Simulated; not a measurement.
**BeS: optical spectrum from first principles**

Wanted: where BeS starts to absorb, how strongly, and its refractive index. The cell comes from an older database entry, whose edges can differ from later determinations, mostly by under a per cent.

Program: an electronic-structure code. Level of theory: DFT, PBEsol, plane-wave PAW, default files, scalar-relativistic, independent-particle optical response without local fields. Results are calculated unless marked as measured.

The database entry behind the starting cell differs from later determinations by our own check (0.1 to 0.3 % short, probably kX units), so it need not match the best structure at ambient conditions.

## (1) Set-up

It takes space group F-43m (No. 216, cubic). The conventional cell has a = 4.850 Å, b = 4.850 Å, c = 4.850 Å, α = 90.00°, β = 90.00°, γ = 90.00°. Nearest to S lie 4 Be at 2.10 Å. Be has 4 S at 2.10 Å nearest. Farther neighbours and most contacts between anions are not listed.

## (2) Ground state and bands

First the ground state: is it a metal or has it a gap?

This step: DFT, PBEsol, plane-wave PAW, default files, scalar-relativistic, ground state.

Contents of input.yaml:

```yaml
crystal:
  lattice:
    - [0.0, 2.425, 2.425]
    - [2.425, 0.0, 2.425]
    - [2.425, 2.425, 0.0]
  atoms:
    - { symbol: S, position: [0.75, 0.75, 0.75] }
    - { symbol: Be, position: [0.0, 0.0, 0.0] }
kpoints:
  mp_grid: { grid: [9, 9, 9] }
  band_path:
    path:
      - [[0.0, 0.0, 0.0], [0.5, 0.0, 0.5], [0.5, 0.25, 0.75], [0.375, 0.375, 0.75], [0.0, 0.0, 0.0], [0.5, 0.5, 0.5], [0.625, 0.25, 0.625], [0.5, 0.25, 0.75], [0.5, 0.5, 0.5], [0.375, 0.375, 0.75]]
      - [[0.625, 0.25, 0.625], [0.5, 0.0, 0.5]]
    npoints: 5
scf:
  occupations: { method: fermi_dirac, width: 0.05 }
  n_extra_bands: 6
hamiltonian:
  xc: pbesol
  pseudopotentials: { kind: paw }
output:
  forces: true
  stress: true
  populations: true
  write_bands: true
```

On the command line:

```bash
$ dft run input.yaml --threads 4 --pin off --max-ram 8192MiB --backend cpu --events-out ev --progress --plain --runs-dir out
```

Numbers of over 12 decimals in the logs are rounded to 6 here.

The log of the run:

```text
scf.n_extra_bands = 6 over 4 filled bands (N_el = 8.0): the run solves 10 bands
Engine: dft, x86_64-unknown-linux-gnu
Pseudopotentials: kind: paw
Pseudopotential: S, paw, valence charge 6, recommended cutoff 420 eV (normal), S.paw
Pseudopotential: Be, paw, valence charge 2, recommended cutoff 420 eV (normal), Be.paw
Functional definition: PBEsol
  exchange = pbesol_x
  correlation = pbesol_c
Crystal: 2 atoms, lattice volume = 28.521 Å³
Basis set: ecut = 420 eV, 537 PW (Γ), exchange–correlation on 48×48×48 points (8 copies of the dense FFT grid, shifted against one another)
Bands: 10, of which v1, the nominal top of the filled ones, is band 4 counted from 1 (3 counted from 0)
Symmetry: 24 space group operations
Space group: F-43m (ITA 216), of the structure as read, at distance tolerance 3.1e-5 Å
k-points: 35 of 729 (time reversal used)
Non-local potential: S, projectors of the file, l = 0: 2, l = 1: 2, l = 2: 2
Non-local potential: Be, projectors of the file, l = 0: 2, l = 1: 2, l = 2: 1
PAW form: soft (Blöchl's): semilocal exchange-correlation on the pseudo side does not see the compensation charge
PAW frozen core: S, regenerated for the run's functional, and the local potential with it (the file was generated under x = pbe(κ = 0.804, μ = 0.219515), c = pbe(β = 0.066725))
PAW frozen core: Be, regenerated for the run's functional, and the local potential with it (the file was generated under x = pbe(κ = 0.804, μ = 0.219515), c = pbe(β = 0.066725))
PAW one-centre angular grid: S, 110 points (default); XC on 64 Gauss nodes
PAW one-centre angular grid: Be, 110 points (default); XC on 64 Gauss nodes
Initial density: superposition of atomic densities (neutral atoms: chi_scale 0, normalization atom), corrected by the library's trained network
Initial wavefunctions: pseudopotential atomic-orbital guess
Functional: x = pbesol(κ = 0.804, μ = 0.123457), c = pbesol(β = 0.046)
SCF iter   1: F=—  HF=-977.444933 eV  |F-HF|=—  |Δ(HF+E_count)|=         —  Δρ=3.48e-3  dr2=4.74e-3  ethr=1.77e-3  ⟨swp⟩=5.2  Hψ=2546  notcnv=0
preconditioner: auto → none  [insulator: Δε(μ)=2.980 eV  Ē_g=14.586 eV  σ=0.050 eV  W_gap=1.00  n_scr=0 (ndim 8)  ℏωp=19.7 eV  f_vac=0.000  D(μ)=0.00/eV (n_scr^D=0)  ε∞_Penn≈2.8]
SCF iter   2: F=—  HF=-977.443529 eV  |F-HF|=—  |Δ(HF+E_count)|=   1.40e-3  Δρ=1.16e-3  dr2=4.16e-4  ethr=5.92e-5  ⟨swp⟩=1.6  Hψ=687  notcnv=0  defer=14
SCF iter   3: F=—  HF=-977.443594 eV  |F-HF|=—  |Δ(HF+E_count)|=   6.45e-5  Δρ=2.74e-4  dr2=1.50e-5  ethr=5.20e-6  ⟨swp⟩=2.0  Hψ=415  notcnv=0  defer=14
SCF iter   4: F=—  HF=-977.443624 eV  |F-HF|=—  |Δ(HF+E_count)|=   3.04e-5  Δρ=3.60e-5  dr2=1.87e-7  ethr=1.87e-7  ⟨swp⟩=2.0  Hψ=389  notcnv=0  defer=14
iter 5 did not close the SCF: its close was put off for the readings that it lacked (scf_convergence_deferred on its scf_iter line)
SCF iter   5: F=-977.443624 eV  HF=-977.443624 eV  |F-HF|=6.95e-9  |Δ(HF+E_count)|=   1.86e-7  Δρ=5.30e-6  dr2=1.07e-8  ethr=2.34e-9  ⟨swp⟩=2.7  Hψ=438  notcnv=0  defer=14
SCF iter   6: F=-977.443624 eV  HF=-977.443624 eV  |F-HF|=4.68e-11  |Δ(HF+E_count)|=   3.28e-9  Δρ=7.45e-7  dr2=1.53e-10  ethr=1.34e-10  ⟨swp⟩=5.1  Hψ=1589  notcnv=0
SCF 1 converged in 6 iterations: F = -977.443624 eV  dr2 = 1.53e-10
  greatest PAW one-centre occupation: 0.845 electrons in one spin orbital (limit 2), on the S atom at site 0 (counted from 0), in its partial waves of l = 0
NSCF: frozen V_eff on 52 k-points
SCF converged after 6 iterations
Free energy (F): -977.443624 eV
Harris-Foulkes:  -977.443624 eV  (|F-HF|=4.68e-11)
Internal energy: -977.443624 eV  (E = F + TS)
E sigma→0 (E₀):  -977.443624 eV
Fermi energy:    6.802049 eV
--- Per-component energies (eV) ---
  E_band       = 0.974366
  E_kinetic    = 127.936840
  E_local      = -115.145751  (includes V_loc(G=0)·N_el)
  E_nonlocal   = 32.897259
  E_hartree    = 35.163241
  E_xc         = -116.078871
  E_vxc        = -108.667279  (∫ρ·V_xc dr)
  E_paw        = -641.467435  (= ΣΔE_a)
  E_vpaw       = -6.373256  (= ΣTr[D̂ρ^β])
  E_aug_tail   = 0.000001  (compensation charges beyond the density's cutoff)
  E_ewald      = -300.820390
  E_core_change = 0.071481  (= ΣΔE_core)
  E_smearing   = -0.000000  (= −TS)
  E_closure    = 0.000000  (closes the sum)
  Σ components = -977.443624   (vs F -977.443624, Δ=0.00e0)
--- Forces (eV/Å), atoms counted from 1 ---
  atom   1  S     -0.00000000     0.00000000     0.00000000
  atom   2  Be    -0.00000000     0.00000000     0.00000000
  max |Σ_I F_I| component: 3.54e-16 eV/Å
--- Stress (GPa, compression-positive) ---
       -0.712422       0.000000      -0.000000
       -0.000000      -0.712422       0.000000
       -0.000000       0.000000      -0.712422
  P = ⅓ Tr σ = -0.7124 GPa (-7.124 kbar)
--- Band table (eV; the first three rows and the last of 35) ---
  k-point 0: bands = ["-8.4115", "5.3014", "5.3014", "5.3014", "10.8843", "10.8843", "10.8843", "11.0070", "17.8857", "17.8857"]
  k-point 1: bands = ["-8.2696", "4.2965", "5.1382", "5.1382", "10.7864", "11.1753", "11.1753", "12.1162", "17.3031", "17.3031"]
  k-point 2: bands = ["-7.8697", "2.4213", "4.7885", "4.7885", "10.7429", "11.6947", "11.6947", "13.9903", "16.8954", "16.8954"]
  k-point 34: bands = ["-6.2279", "0.8240", "1.4764", "2.2290", "11.4093", "12.7218", "13.5571", "15.1436", "18.2592", "20.1642"]
--- Löwdin populations: 2 sites ---
  site symbol       q [e]
     0      S      7.0831
     1     Be      0.5988
  spilling = 0.039762 (of n_electrons = 8.000000)
```

The job ended after 1.7 s (4 threads of Intel Xeon at 2.50GHz (Skylake/Cascade Lake), shared host; peak memory 0.32 GiB; 4.5 s of CPU time).

This step gave:

| Quantity | Value |
| --- | --- |
| free energy | -977.4436 eV |
| Fermi energy | 6.802 eV |
| gap by band count | 3.022 eV |
| electrons | 8 |
| symmetry operations | 24 |
| pressure | -0.7124 GPa |
| gap on the k-mesh | 3.022 eV |
| volume | 28.52 Å³ |
| gap on the path | 2.925 eV |
| least direct gap on the path | 5.583 eV |

There is a gap, 2.92 eV on the path, so no carriers' term is needed. The cell is left with a pressure of -0.7 GPa, as it stands unrelaxed at this level.

Electronic bands along the path, in eV, zero at the Fermi level; v1 is the highest filled band, c1 the lowest empty one:

| point | v3 | v2 | v1 | c1 | c2 | c3 | c4 |
| --- | --- | --- | --- | --- | --- | --- | --- |
| Γ | -1.50 | -1.50 | -1.50 | 4.08 | 4.08 | 4.08 | 4.21 |
| 0.40 of the way | -3.54 | -2.73 | -2.73 | 3.16 | 5.52 | 6.22 | 6.22 |
| X | -6.57 | -4.17 | -4.17 | 1.42 | 3.28 | 11.18 | 11.18 |
| 0.40 of the way | -6.41 | -4.51 | -4.46 | 2.26 | 3.97 | 10.09 | 10.27 |
| W | -5.78 | -5.43 | -4.91 | 4.81 | 6.43 | 6.82 | 7.28 |
| 0.40 of the way | -5.95 | -5.52 | -4.44 | 3.94 | 6.02 | 7.62 | 8.17 |
| K | -6.09 | -5.66 | -3.72 | 2.70 | 5.88 | 8.96 | 9.75 |
| 0.60 of the way | -4.31 | -3.07 | -1.85 | 4.57 | 4.87 | 5.23 | 6.80 |
| Γ | -1.50 | -1.50 | -1.50 | 4.08 | 4.08 | 4.08 | 4.21 |
| 0.40 of the way | -4.00 | -1.94 | -1.94 | 3.95 | 4.80 | 4.80 | 6.82 |
| L | -7.36 | -2.54 | -2.54 | 3.85 | 4.95 | 4.95 | 9.48 |
| 0.40 of the way | -7.10 | -3.63 | -2.89 | 3.98 | 5.51 | 5.89 | 9.21 |
| U | -6.09 | -5.66 | -3.72 | 2.70 | 5.88 | 8.96 | 9.75 |
| 0.60 of the way | -5.95 | -5.52 | -4.44 | 3.94 | 6.02 | 7.62 | 8.17 |
| W | -5.78 | -5.43 | -4.91 | 4.81 | 6.43 | 6.82 | 7.28 |
| 0.60 of the way | -7.01 | -3.84 | -3.08 | 4.45 | 4.78 | 6.67 | 9.15 |
| L | -7.36 | -2.54 | -2.54 | 3.85 | 4.95 | 4.95 | 9.48 |
| 0.60 of the way | -6.78 | -4.53 | -3.20 | 3.50 | 6.68 | 6.90 | 8.38 |
| K | -6.09 | -5.66 | -3.72 | 2.70 | 5.88 | 8.96 | 9.75 |
| jump to U | -6.09 | -5.66 | -3.72 | 2.70 | 5.88 | 8.96 | 9.75 |
| 0.40 of the way | -6.39 | -4.93 | -4.00 | 2.11 | 4.21 | 10.16 | 10.53 |
| X | -6.57 | -4.17 | -4.17 | 1.42 | 3.28 | 11.18 | 11.18 |

The electronic bands as a text plot (rows in eV, shown from -7.4 to 7.4 only):

```
    7.1 |             +   ++++       +       ++  +++       ++
    6.5 |   +               ++++             +    +  ++    +
    5.9 |            +++++  ++              +  +++ +      +  +
    5.3 | +++                 +++  ++ +++  ++       +  + ++   +
    4.7 | ++        + +     +++++    +   +++     +++++++++
    4.0 |+   ++    + + +        +++++++++++++          ++++
    3.4 | +++  ++++ +     ++                 +  +          +   ++
    2.8 |               ++                    ++            ++
    2.2 |    ++    +                                          +
    1.6 |      ++++                                            ++
    1.0 |
    0.3 |
   -0.3 |
   -0.9 |
   -1.5 |*                      *****
   -2.1 | **                *****  *****
   -2.7 |   *                   *       *****          ****
   -3.4 |   ***           **  **            ***      **   ***
   -4.0 |      ****     **  **       *         **   ***      ****
   -4.6 |          *****      **             *   * **      *   *
   -5.2 |    **      **   **                  *  ***        * *
   -5.8 |      **    *****  **        **       *****         *
   -6.4 |        ****     **                  *     *       * ***
   -7.1 |                               ******       *******
         Γ       X    W  K        Γ      L     U  W     L   K|U X
```

## (3) Spectrum

With the density converged, the vertical transitions are summed over the zone.

This step: DFT, PBEsol, plane-wave PAW, default files, scalar-relativistic, independent-particle optical response without local fields.

input.yaml, the sections that differ from step 2:

```yaml
kpoints:
  mp_grid: { grid: [9, 9, 9] }
scf:
  occupations: { method: fixed }
output:
  optics:
    e_range: [0, 14]
    de: 0.05
    sigma: 0.1
    nscf_kmesh: { grid: [8, 8, 8] }
    bands: { spectra_wanted_up_to: 14 }
# crystal, hamiltonian: as in step 2
```

The log of the run:

```text
[...]
Crystal: 2 atoms, lattice volume = 28.521 Å³
Basis set: ecut = 420 eV, 537 PW (Γ)
Bands: 8, of which v1, the nominal top of the filled ones, is band 4 counted from 1 (3 counted from 0)
[... 1 set-up line as in the run before ...]
[...]
k-points: 35 of 729 (time reversal used)
[...]
SCF iter   1: F=—  HF=-977.445004 eV  |F-HF|=—  |Δ(HF+E_count)|=         —  Δρ=3.46e-3  dr2=4.69e-3  ethr=1.77e-3  ⟨swp⟩=4.5  Hψ=2018  notcnv=0  defer=52
[...]
SCF iter   8: F=-977.443607 eV  HF=-977.443607 eV  |F-HF|=1.71e-12  |Δ(HF+E_count)|=  1.02e-10  Δρ=7.49e-8  dr2=2.39e-12  ethr=1.00e-12  ⟨swp⟩=2.3  Hψ=1344  notcnv=0
SCF 1 converged in 8 iterations: F = -977.443607 eV  dr2 = 2.39e-12
[...]
NSCF: frozen V_eff on 29 k-points
output.optics: what the bands over the 15 summed would add to eps1, eps2 and the energy-loss function is held between a lower and an upper bound (5 Lanczos steps). eps1, eps2 and their loss function (loss_summed_bands) are given on every row as the summed bands alone make them. Along an axis, on a row where the two bounds hold the loss function to about 1 % of the greater of itself and 0.5 % of |1/eps|, its cell (loss_completed) is given, with the completed eps1 and eps2 that it is formed of (a cell that is left empty reads nan in the table and null in the record). The two bounds hold it so along every axis on all 281 rows up to 14.000 eV. [rest of the remark cut]
SCF converged after 8 iterations
Free energy (F): -977.443607 eV
[...]
Internal energy: -977.443607 eV  (E = F + TS)
E sigma→0 (E₀):  -977.443607 eV
Fermi energy:    5.301457 eV
[...]
--- Band table (eV; the first three rows and the last of 35) ---
[...]
```

The job ended after 4.3 s (4 threads; peak memory 0.44 GiB).

This step gave:

| Item | Value |
| --- | --- |
| electronic dielectric constant ε∞, mean over x, y and z (by symmetry where fewer were run) | 5.876 |
| absorption onset, first axis (α over 10⁴ cm⁻¹, or the direct gap if that lies higher) | 5.583 eV |
| main peak of Im epsilon, first axis | 6.855 eV |
| least direct gap on the mesh | 5.583 eV |
| bands summed | 15 |
| spectra valid up to | 21.08 eV |
| program's estimate of the k-sum error in Im epsilon | 0.19 % |
| electrons in the f-sum | 6.791 |

The Im ε, any direction by photon energy; read off at these points:

| photon energy (eV) | Im ε, any direction |
| --- | --- |
| 5.00 | 0 |
| 5.50 | 1.19 |
| 6.00 | 11.8 |
| 6.50 | 18.8 |
| 6.85 | 26.8 |
| 7.00 | 20.6 |
| 7.50 | 15.1 |
| 8.00 | 10.7 |
| 8.50 | 8.07 |
| 9.00 | 5.83 |
| 9.50 | 4.40 |
| 10.00 | 3.34 |
| 10.50 | 2.60 |
| 11.00 | 2.41 |
| 11.50 | 2.17 |
| 12.00 | 1.80 |
| 12.50 | 1.70 |
| 13.00 | 1.47 |
| 13.50 | 1.14 |
| 14.00 | 0.965 |

Table of Re ε, any direction by photon energy:

| photon energy (eV) | Re ε, any direction |
| --- | --- |
| 0.0 | 5.88 |
| 0.5 | 5.90 |
| 1.0 | 5.97 |
| 1.5 | 6.09 |
| 2.0 | 6.27 |
| 2.5 | 6.53 |
| 3.0 | 6.89 |
| 3.5 | 7.39 |
| 4.0 | 8.11 |
| 4.5 | 9.22 |
| 5.0 | 11.2 |
| 5.5 | 17.1 |
| 6.0 | 17.3 |
| 6.5 | 14.0 |
| 7.0 | -4.65 |
| 7.5 | -1.97 |
| 8.0 | -4.10 |
| 8.5 | -5.07 |
| 9.0 | -4.78 |
| 9.5 | -4.18 |
| 10.0 | -3.59 |
| 10.5 | -2.95 |
| 11.0 | -2.06 |
| 11.5 | -2.23 |
| 12.0 | -2.00 |
| 12.5 | -1.66 |
| 13.0 | -1.70 |
| 13.5 | -1.52 |
| 14.0 | -1.27 |

Table of refractive index n and extinction k by photon energy:

| photon energy (eV) | n | k |
| --- | --- | --- |
| 0.0 | 2.42 | 0 |
| 0.5 | 2.43 | 0 |
| 1.0 | 2.44 | 0 |
| 1.5 | 2.47 | 0 |
| 2.0 | 2.50 | 0 |
| 2.5 | 2.56 | 0 |
| 3.0 | 2.62 | 0 |
| 3.5 | 2.72 | 0 |
| 4.0 | 2.85 | 0 |
| 4.5 | 3.04 | 0 |
| 5.0 | 3.34 | 0 |
| 5.5 | 4.13 | 0.144 |
| 6.0 | 4.38 | 1.35 |
| 6.5 | 4.33 | 2.18 |
| 7.0 | 2.87 | 3.59 |
| 7.5 | 2.58 | 2.93 |
| 8.0 | 1.92 | 2.79 |
| 8.5 | 1.49 | 2.70 |
| 9.0 | 1.18 | 2.48 |
| 9.5 | 0.972 | 2.26 |
| 10.0 | 0.810 | 2.06 |
| 10.5 | 0.701 | 1.85 |
| 11.0 | 0.744 | 1.62 |
| 11.5 | 0.665 | 1.63 |
| 12.0 | 0.587 | 1.53 |
| 12.5 | 0.597 | 1.42 |
| 13.0 | 0.522 | 1.40 |
| 13.5 | 0.436 | 1.31 |
| 14.0 | 0.403 | 1.20 |

Values under 1 per cm are given as 1. The absorption coefficient, any direction by photon energy:

| photon energy (eV) | absorption coefficient, any direction (1/cm) |
| --- | --- |
| 0.000 | 1 |
| 0.500 | 1 |
| 1.000 | 1 |
| 1.500 | 1 |
| 2.000 | 1 |
| 2.500 | 1 |
| 3.000 | 1 |
| 3.500 | 1 |
| 4.000 | 1 |
| 4.500 | 1 |
| 5.000 | 1 |
| 5.500 | 80391 |
| 6.000 | 8.2e5 |
| 6.500 | 1.4e6 |
| 7.000 | 2.5e6 |
| 7.500 | 2.2e6 |
| 8.000 | 2.3e6 |
| 8.500 | 2.3e6 |
| 9.000 | 2.3e6 |
| 9.500 | 2.2e6 |
| 10.000 | 2.1e6 |
| 10.500 | 2.0e6 |
| 11.000 | 1.8e6 |
| 11.500 | 1.9e6 |
| 12.000 | 1.9e6 |
| 12.500 | 1.8e6 |
| 13.000 | 1.9e6 |
| 13.500 | 1.8e6 |
| 14.000 | 1.7e6 |

Table of loss function −Im 1/ε at q → 0, any direction by energy loss; read off at these points:

| energy loss (eV) | loss function −Im 1/ε at q → 0, any direction |
| --- | --- |
| 5.0 | 0 |
| 5.5 | 0.00407 |
| 6.0 | 0.0268 |
| 6.5 | 0.0342 |
| 7.0 | 0.0462 |
| 7.5 | 0.0651 |
| 8.0 | 0.0814 |
| 8.5 | 0.0888 |
| 9.0 | 0.103 |
| 9.5 | 0.120 |
| 10.0 | 0.139 |
| 10.5 | 0.168 |
| 11.0 | 0.239 |
| 11.5 | 0.224 |
| 12.0 | 0.248 |
| 12.5 | 0.301 |
| 13.0 | 0.291 |
| 13.5 | 0.316 |
| 14.0 | 0.378 |

At chosen wavelengths:

| wavelength (nm) | n | k | R (%) | 1/α |
| --- | --- | --- | --- | --- |
| 1550 | 2.44 | 0.000 | 17.5 | over 1 mm |
| 633 | 2.50 | 0.000 | 18.4 | over 1 mm |
| 532 | 2.54 | 0.000 | 18.9 | over 1 mm |
| 450 | 2.59 | 0.000 | 19.6 | over 1 mm |
| 405 | 2.63 | 0.000 | 20.2 | over 1 mm |
| 365 | 2.70 | 0.000 | 21.1 | over 1 mm |
| 248 | 3.34 | 0.000 | 29.1 | over 1 mm |

A film 1 µm thick would pass 68 % of daylight and look colourless, dimmed by reflection in transmission (x = 0.315, y = 0.331).

The f-sum over the summed bands holds 6.8 of the cell's 8 electrons outside the frozen cores, 2 of which lie in bands more than 12 eV below the Fermi level, whose transitions come at higher energies. Up to 14 eV the strength has a mean oscillator energy of 7.8 eV, close to the main peak.

## (4) Summary of results

```yaml
gap_on_the_path: 2.92 eV
least_direct_gap_on_the_path: 5.58 eV
electronic_dielectric_constant_eps_infinity_mean_over_x_y_and_z_by_symmetry_where_fewer_were_run_independent_particles: 5.88
absorption_onset_first_axis_alpha_over_1e4_cm_minus1_or_the_direct_gap_if_that_lies_higher: 5.58 eV
main_peak_of_im_epsilon_first_axis: 6.86 eV
```

At this level (PBEsol, independent particles) BeS has ε∞ = 5.88 and n = 2.44 at 1550 nm; absorption sets in near 5.6 eV, and Im ε peaks at 6.9 eV. The gap is indirect (2.92 eV), so absorption without phonons can begin only at the direct gap of 5.58 eV. Lines 0.1 eV wide carry a tail of absorption under the direct gap, past the threshold already at 5.40 eV. Absorption passes 10⁴ cm⁻¹ from the direct gap on, 5.58 eV, in the ultraviolet, so the visible is passed, but for phonon-assisted absorption over the indirect gap, which is left out. Distinct maxima of Im ε, read by a parabola through the highest points, lie at 6.86 eV (27) and 7.50 eV (15). The f-sum over the summed bands holds 6.8 of the cell's 8 electrons outside the frozen cores, 2 of which lie in bands more than 12 eV below the Fermi level, whose transitions come at higher energies. Up to 14 eV the strength has a mean oscillator energy of 7.8 eV, close to the main peak. A film 1 µm thick would pass 68 % of daylight and look colourless, dimmed by reflection in transmission (x = 0.315, y = 0.331). Excitons and phonon-assisted transitions are missing, and so are local fields; PBEsol gaps are as a rule too small, which pulls the onset down and ε∞ up. In the base run ε includes the program's bounded estimate of what the bands above those summed add.

[Logs are printed without paths, hosts, clocks, repeated set-up lines and the standing remarks that a program may print on its own settings, such as how far it seeks lower states.]

[Hosts, paths, dates, database ids (printed as entryN), source tags and the programs' standing remarks are cut or masked in the printed files.]
